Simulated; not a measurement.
# Computing U for Ce in CeAl4Ge2Au

Wanted: U for Ce in CeAl4Ge2Au without fitting to experiment.

Method: functionals named at each step; plane waves, U on orthogonalised atomic orbitals unless named otherwise, collinear spin, no spin–orbit coupling.

This is a report of a sequence of runs, with most program output left out.

In doubt: a part-filled 4f shell, where there is one, can sit in one of many states, so energies may not be the lowest and differences between runs may mislead.

## 1. The structure

The structure is trigonal, space group R-3m (No. 166). Conventional cell: a = 4.264 Å, b = 4.264 Å, c = 31.470 Å, α = 90.00°, β = 90.00°, γ = 120.00°. Nearest to Ce lie 6 Ge at 3.05 Å. Nearest to Al lie 3 Ge at 2.60 Å and 1 Au at 2.63 Å. Nearest to Al lie 3 Au at 2.59 Å and 1 Ge at 2.64 Å. Ge has 4 Al at 2.60 to 2.64 Å and 3 Ce at 3.05 Å nearest. Nearest to Au lie 8 Al at 2.59 to 2.63 Å. Farther neighbours are not listed.

The cell comes from a database of computed structures, and need not be the one that the compound takes in experiment.

Open 4f shells have many stationary orbital fillings and no spin–orbit coupling acts here, so energy differences of a few meV can stem from the filling and not from the order.

## 2. The magnetic state

The response depends on the magnetic state, so a state is chosen first, with a typed U.

One start converged, under PBE with U = 6.12 eV on Ce f, ortho-atomic projectors.

input.yaml

```yaml
crystal:
  lattice:
    - [2.132214055, 1.231034359, 10.489860189]
    - [-2.132214055, 1.231034359, 10.489860189]
    - [0.0, -2.462068717, 10.489860189]
  atoms:
    - { symbol: Ce, position: [0.5, 0.5, 0.5], spin: 1.0 }
    - { symbol: Al, position: [0.083454, 0.083454, 0.083454] }
    - { symbol: Al, position: [0.307634, 0.307634, 0.307634] }
    - { symbol: Al, position: [0.916546, 0.916546, 0.916546] }
    - { symbol: Al, position: [0.692366, 0.692366, 0.692366] }
    - { symbol: Ge, position: [0.223672, 0.223672, 0.223672] }
    - { symbol: Ge, position: [0.776328, 0.776328, 0.776328] }
    - { symbol: Au, position: [0.0, 0.0, 0.0] }
magnetization:
  spin_polarized: true
kpoints:
  mp_grid: { grid: [8, 8, 8] }
hamiltonian:
  xc: pbe
  hubbard:
    sites: [{ species: Ce, l: f, u_eff: 6.12 }]
    projectors: ortho-atomic
scf:
  occupations: { method: fermi_dirac, width: 0.1 }
output:
  eigenvalues: true
```

On the command line:

```
$ dft run input.yaml --threads 4 --pin off --max-ram 14336MiB --backend cpu --events-out ev --progress --plain --runs-dir out
```

The job ended after 1.9 min (4 threads of Arm Neoverse V2, shared host; peak memory 2.1 GiB; 7.5 min of CPU time).

Spin moment in the sphere by atom:

```tsv
atom	spin moment in the sphere (μB)
Ce1	0.992
Al2	-0.002
Al3	-0.001
Al4	-0.002
Al5	-0.001
Ge6	-0.004
Ge7	-0.004
Au8	-0.001
```

## 3. PBE

A run without U, to see what the plain functional makes of this start.

Changes to input.yaml since step 2:

```diff
@@ -6,3 +6,3 @@
   atoms:
-    - { symbol: Ce, position: [0.5, 0.5, 0.5], spin: 1.0 }
+    - { symbol: Ce, position: [0.5, 0.5, 0.5], spin: 1.1 }
     - { symbol: Al, position: [0.083454, 0.083454, 0.083454] }
@@ -17,8 +17,5 @@
 kpoints:
-  mp_grid: { grid: [8, 8, 8] }
+  mp_grid: { grid: [9, 9, 9] }
 hamiltonian:
   xc: pbe
-  hubbard:
-    sites: [{ species: Ce, l: f, u_eff: 6.12 }]
-    projectors: ortho-atomic
 scf:
```

Elapsed: 39 s, on 4 threads; peak memory 1.2 GiB; 2.5 min of CPU time.

This step gave:

```yaml
magnetization: 0.99 μB
final_state: ferromagnetic
largest_moment: 0.843 μB
```

## 4. Another input

The input is changed on purpose, to see how the run answers a poor choice.

Changes to input.yaml since step 3:

```diff
@@ -6,3 +6,3 @@
   atoms:
-    - { symbol: Ce, position: [0.5, 0.5, 0.5], spin: 1.1 }
+    - { symbol: Ce, position: [0.5, 0.5, 0.5], spin: 2.0 }
     - { symbol: Al, position: [0.083454, 0.083454, 0.083454] }
@@ -14,4 +14,2 @@
     - { symbol: Au, position: [0.0, 0.0, 0.0] }
-magnetization:
-  spin_polarized: true
 kpoints:
@@ -22,2 +20,3 @@
   occupations: { method: fermi_dirac, width: 0.1 }
+  max_iter: 60
 output:
```

Wall time 0.02 s (4 threads); peak memory 0.03 GiB.

The input was rejected at the start.

The program's message: “Error: inconsistent input (magnetization.spin_polarized): false but per-atom `spin:`, `per_species`, `initial_magnetization`, `magnetic_field`, or `spin_locking` is set”

The change that led to it: magnetization = null and crystal.atoms[0].spin = 2.0.

## 5. PBE, one cell

The cheapest recipe shifts the site in the one cell.

Changes to input.yaml since step 4:

```diff
@@ -6,3 +6,3 @@
   atoms:
-    - { symbol: Ce, position: [0.5, 0.5, 0.5], spin: 2.0 }
+    - { symbol: Ce, position: [0.5, 0.5, 0.5], spin: 1.1 }
     - { symbol: Al, position: [0.083454, 0.083454, 0.083454] }
@@ -14,9 +14,13 @@
     - { symbol: Au, position: [0.0, 0.0, 0.0] }
+magnetization:
+  spin_polarized: true
 kpoints:
-  mp_grid: { grid: [9, 9, 9] }
+  mp_grid: { grid: [8, 8, 8] }
 hamiltonian:
   xc: pbe
+  hubbard:
+    sites: [{ species: Ce, l: f, u_eff: linear-response }]
+    projectors: ortho-atomic
 scf:
   occupations: { method: fermi_dirac, width: 0.1 }
-  max_iter: 60
 output:
```

It took 23 min on 4 threads; peak memory 8.9 GiB; 1.5 h of CPU time.

Bare and screened response, and U:

```tsv
site	electrons	χ₀ (1/eV)	χ (1/eV)	U (eV)
Ce1	1.196	-1.416	-0.1697	5.19
```

For Ce1 the on-site elements alone give 1/χ₀ − 1/χ = 5.19 eV, the inverses of the full matrices 5.19 eV, and the program reports 5.19 eV. The state, moments and gap printed next belong to the closing SCF at this U.

This step gave:

* magnetization: 1.026 μB
* final state: ferromagnetic
* largest moment: 0.989 μB

U on Ce is 5.19 eV. All images of the site are shifted together here, so the value is not converged.

The run warns that the state on which the response was measured is in doubt.

## 6. PBE, q-mesh 2×2×2

A mesh of wavevectors stands for a supercell in which the shifted site is farther from its images.

Changes to input.yaml since step 5:

```diff
@@ -23,2 +23,3 @@
     projectors: ortho-atomic
+    lr: { qmesh: [2, 2, 2] }
 scf:
```

Wall time 32 min (4 threads); peak memory 8.9 GiB; 2.1 h of CPU time.

Bare and screened response, and U:

```tsv
site	electrons	χ₀ (1/eV)	χ (1/eV)	U (eV)
Ce1	1.196	-4.388	-0.1738	5.52
```

For Ce1 the on-site elements alone give 1/χ₀ − 1/χ = 5.53 eV, the inverses of the full matrices 5.48 eV, and the program reports 5.52 eV, after an interpolation towards a dense mesh that it makes on unshifted meshes and on single cells of several shells. The state, moments and gap printed next belong to the closing SCF at this U.

Read from the output:

- magnetization: 1.033 μB
- final state: ferromagnetic
- largest moment: 0.991 μB

U on Ce is 5.52 eV here against 5.19 eV (+6 %) in the run that differs in the way the response is sampled alone (PBE, one cell), at 1.4 times its CPU time. Only one of the two values carries the program's interpolation, which is part of the difference.

The run warns that the state on which the response was measured is in doubt.

## 7. PBE, q-mesh 2×2×2

This input is changed on purpose, to see how the response run answers a poor choice.

Changes to input.yaml since step 6:

```diff
@@ -17,3 +17,3 @@
 kpoints:
-  mp_grid: { grid: [8, 8, 8] }
+  mp_grid: { grid: [12, 12, 12] }
 hamiltonian:
@@ -23,5 +23,6 @@
     projectors: ortho-atomic
-    lr: { qmesh: [2, 2, 2] }
+    lr: { qmesh: [2, 2, 2], d_alpha: 0.05 }
 scf:
   occupations: { method: fermi_dirac, width: 0.1 }
+  max_iter: 100
 output:
```

The job ended after 0.05 s (4 threads; peak memory 0.085 GiB).

The input was rejected at the start.

The program's message: “Error: inconsistent input (hamiltonian.hubbard.lr.d_alpha, hamiltonian.hubbard.lr.qmesh): on qmesh the responses are derivatives, which take no amplitude; drop d_alpha or qmesh”

The fault put into the input: d_alpha beside a q mesh.

## 8. All values together

1 further run (PBE, shifted q-mesh 2×2×2) did not converge, ran out of time or was refused, and is not shown.

```tsv
run	k-mesh	state of the response	U(Ce) (eV)	largest moment at that U (μB)	CPU time
PBE	9×9×9	-	0	0.84	2.5 min
PBE, one cell	8×8×8	chosen order	5.19	0.99	1.5 h
PBE, q-mesh 2×2×2	8×8×8	chosen order	5.52	0.99	2.1 h
```

## 9. Summary of results

```
U(Ce), one-shot value on the finest mesh : 5.52 eV
range of U(Ce) over these recipes        : 5.19 to 5.52 eV
```

What this shows: Linear response puts U for Ce in CeAl4Ge2Au at 5.5 eV (PBE, q-mesh 2×2×2), and the recipes tried spread from 5.2 to 5.5 eV. The cheapest one-shot value (PBE, one cell) is 5.19 eV and that on the finest mesh (PBE, q-mesh 2×2×2) 5.52 eV, -6 % apart, at 1.4 times the CPU time. Every run warned that its reference state is in doubt. The magnetic states on which the responses were measured: chosen order; 1 start finished among the 1 run to choose the order. Open 4f shells have many stationary orbital fillings and no spin–orbit coupling acts here, so energy differences of a few meV can stem from the filling and not from the order.

[Logs and program files are shortened in this print: banners, set-up blocks, solver, clock and traceback lines can be left out without a mark of their own.]

[Logs are printed without paths, hosts, clocks, repeated set-up lines and the standing remarks that a program may print on its own settings, such as how far it seeks lower states.]

[Hosts, paths, dates, database ids (printed as entryN), source tags and the programs' standing remarks are cut or masked in the printed files.]

[Where a cell is said to come from a database of computed structures, the database is the Materials Project.]
